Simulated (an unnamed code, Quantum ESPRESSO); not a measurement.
# Lattice dynamics of AgI (Fm-3m) in two programs, part 2 of 2

Wanted: phonon bands, density of states and zone-centre response of AgI (Fm-3m).

Quantum ESPRESSO 7.5; DFT LDA, scalar-relativistic, plane waves, PseudoDojo norm-conserving pseudopotentials.

So far. Step 9 (Modes with the sum rule): The rule moves no optical mode by more than 0.1 cm⁻¹. Step 12 (Modes along a direction of q (1 0 0)): The field moves one mode, from 75 to 104 cm⁻¹; the others stay.

### Step 14. Cross-check with the unnamed code

The same cell goes through another code at the same cutoff. The files are of one family, but the unnamed code's library holds files of its own making for some heavy elements, so those for I may differ. Its k mesh is centred on Γ.

This step: DFT LDA, scalar-relativistic, plane waves, norm-conserving pseudopotentials of its library (PseudoDojo's, some remade) (unnamed code).

The input, input.yaml:

```yaml
crystal:
  lattice:
    - [-2.952623489, 0.0, 2.952623489]
    - [0.0, 2.952623489, 2.952623489]
    - [-2.952623489, 2.952623489, 0.0]
  atoms:
    - { symbol: Ag, position: [0.0, 0.0, 0.0] }
    - { symbol: I, position: [0.5, 0.5, 0.5] }
kpoints:
  mp_grid: { grid: [8, 8, 8] }
hamiltonian:
  xc: lda
  pseudopotentials: { kind: nc, accuracy: standard }
scf:
  occupations: { method: fixed }
output:
  eigenvalues: true
basis:
  ecutwfc: 1170.09
phonons:
  method: dfpt
  dielectric: true
  rigid_motions: translations
  qmesh: [2, 2, 2]
  temperatures: { t_max: 1000, t_step: 50 }
  qpath:
    path:
      - [[0.0, 0.0, 0.0], [0.0, 0.5, 0.5], [0.0, 0.625, 0.375]]
      - [[-0.375, 0.375, 0.0], [0.0, 0.0, 0.0], [0.0, 0.5, 0.0], [-0.25, 0.5, 0.25], [0.0, 0.5, 0.5]]
    npoints: 12
```

Launch:

```sh
$ dft run input.yaml --threads 4 --pin off --max-ram 8192MiB --backend cpu --events-out ev --progress --plain --runs-dir out
```

The job ended after 92 s (4 threads of Arm Neoverse V2, shared host; peak memory 1.4 GiB).

Read from the output:

| Property | Result |
| --- | --- |
| gap on the k-mesh | 0.1603 eV |
| sum-rule residual before enforcement | 1.32e-4 eV/Å² |
| miss of the charge sum rule | 9.06e-4 e |
| estimated error of the dielectric tensor | 0.02412 |
| estimated error of the Born charges | 0.02065 e |
| lowest frequency on the path | -44.00 cm⁻¹ |
| share of modes beyond 3i cm⁻¹ on the dense interpolated mesh | 0.11 |
| highest optical zone-centre mode (no LO-TO term) | 72.62 cm⁻¹ |
| lowest optical zone-centre mode | 72.62 cm⁻¹ |
| mean high-frequency dielectric constant | 8.732 |
| largest Born charge in size (third of the trace) | 1.659 e |
| mean static dielectric constant | 17.29 |
| highest mode moved by the LO-TO term | 102.2 cm⁻¹ |
| lowest mode on the q mesh (acoustic ones at the zone centre apart) | -44 cm⁻¹ |

Transverse modes. Lines of the infrared spectrum (strongest = 100):

```csv
position (cm⁻¹),label,"IR intensity ((D/Å)²/amu), degenerate modes summed, relative"
73,T1u,100
```

The log warns that the force constants on this k mesh are to be taken as unconverged.

### Step 15. The two compared: QE PseudoDojo and the unnamed code, library NC

Worked out from the results:

| Property | Result |
| --- | --- |
| root-mean-square difference | 1.76 cm⁻¹ |
| largest difference | 2.61 cm⁻¹ |
| root-mean-square difference on the path | 1.7 cm⁻¹ |
| largest difference on the path | 5.2 cm⁻¹ |

The 12 of 15 modes that differ most. Frequencies side by side:

```
q (reciprocal lattice)  mode  QE PseudoDojo (cm⁻¹)  unnamed, library NC (cm⁻¹)
                 0 0 0     4                 75.23                      72.62
                 0 0 0     5                 75.23                      72.62
                 0 0 0     6                 75.23                      72.62
              0 0 -0.5     1                -42.35                        -44
              0 0 -0.5     2                -42.35                        -44
              0 0 -0.5     3                 68.32                      66.75
              0 0 -0.5     4                 68.32                      66.75
              0 0 -0.5     5                 94.68                      93.41
              0 0 -0.5     6                 116.4                      115.5
           0 -0.5 -0.5     4                 97.08                       94.9
           0 -0.5 -0.5     5                 97.08                       94.9
           0 -0.5 -0.5     6                 118.9                        117
```

The two runs side by side. Further quantities:

```
                                                                               quantity  QE PseudoDojo  unnamed, library NC
                                                                                mean ε∞          8.911               8.732
largest Born charge in size (e; the first before, the second after the charge sum rule)          1.703               1.659
```

At the solved wavevectors the largest difference (acoustic modes at Γ apart) is 2 % of the highest mode (on the interpolated path 4 %), but 3 % of the mode at 75 cm⁻¹ on which it sits; the largest Born charge differs by 2.7 %.

### Step 16. Outcome

```
space group after relaxation                                                            : Fm-3m
volume per atom                                                                         : 25.7 Å³
gap on the k-mesh                                                                       : 0.158 eV
highest optical zone-centre mode (no LO-TO term)                                        : 75.2 cm⁻¹
highest mode moved by the LO-TO term (probably not converged in the k mesh)             : 104.4 cm⁻¹
mean high-frequency dielectric constant (probably not converged in the k mesh)          : 8.91
largest Born charge in size (third of the trace) (probably not converged in the k mesh) : 1.70 e
mean static dielectric constant (probably not converged in the k mesh)                  : 17.2
q mesh                                                                                  : 2×2×2
lowest mode on the q mesh (acoustic ones at the zone centre apart)                      : -42.4 cm⁻¹
imaginary modes on the q mesh                                                           : yes
largest difference from the unnamed code, library NC                                              : 2.61 cm⁻¹
```

AgI (Fm-3m) is unstable: a mode solved on the 2×2×2 mesh is imaginary, 42i cm⁻¹; its spectrum reaches 119 cm⁻¹. At the LDA level the optical modes of AgI (Fm-3m) at the zone centre (no LO-TO term) lie at 75 cm⁻¹. Along the directions run, the highest mode that the macroscopic field moves lies at 104 cm⁻¹. Lattice motion raises the mean dielectric constant from 8.911 to 17.15. ε∞, the Born charges and what follows from them are probably not converged in the k mesh. The Lyddane-Sachs-Teller relation holds: (ωLO/ωTO)² is 1.92 and ε₀/ε∞ is 1.93. The most unstable solved mode lies at q = (0, 0, -0.5), on the zone boundary, so the distortion that it points to doubles the cell. QE PseudoDojo and the unnamed code, library NC differ by 1.8 cm⁻¹ in the root mean square and by 2.6 cm⁻¹ at most, 2.2 % of the highest mode compared (acoustic modes at Γ left out; ph.x's values are those before the sum rule). Their interpolated bands part by up to 5 cm⁻¹. These are harmonic frequencies at zero temperature: anharmonic shifts and linewidths and thermal expansion are left out. Spin-orbit coupling is left out, which can matter for the heavy elements here. The unnamed code's log warns that force constants on this k mesh are to be taken as unconverged, an error that the frequencies of both programs share. The q mesh stands for a supercell only 8.4 Å across, so branches between the solved wavevectors are rough. The structure comes from a database and need not be the phase that is stable at ambient conditions.

[Host names and launcher messages were left out of these logs when they were recorded.]

[Logs are printed without paths, hosts, clocks, repeated set-up lines and the standing remarks that a program may print on its own settings, such as how far it seeks lower states.]

[Hosts, paths, dates, database ids (printed as entryN), source tags and the programs' standing remarks are cut or masked in the printed files.]
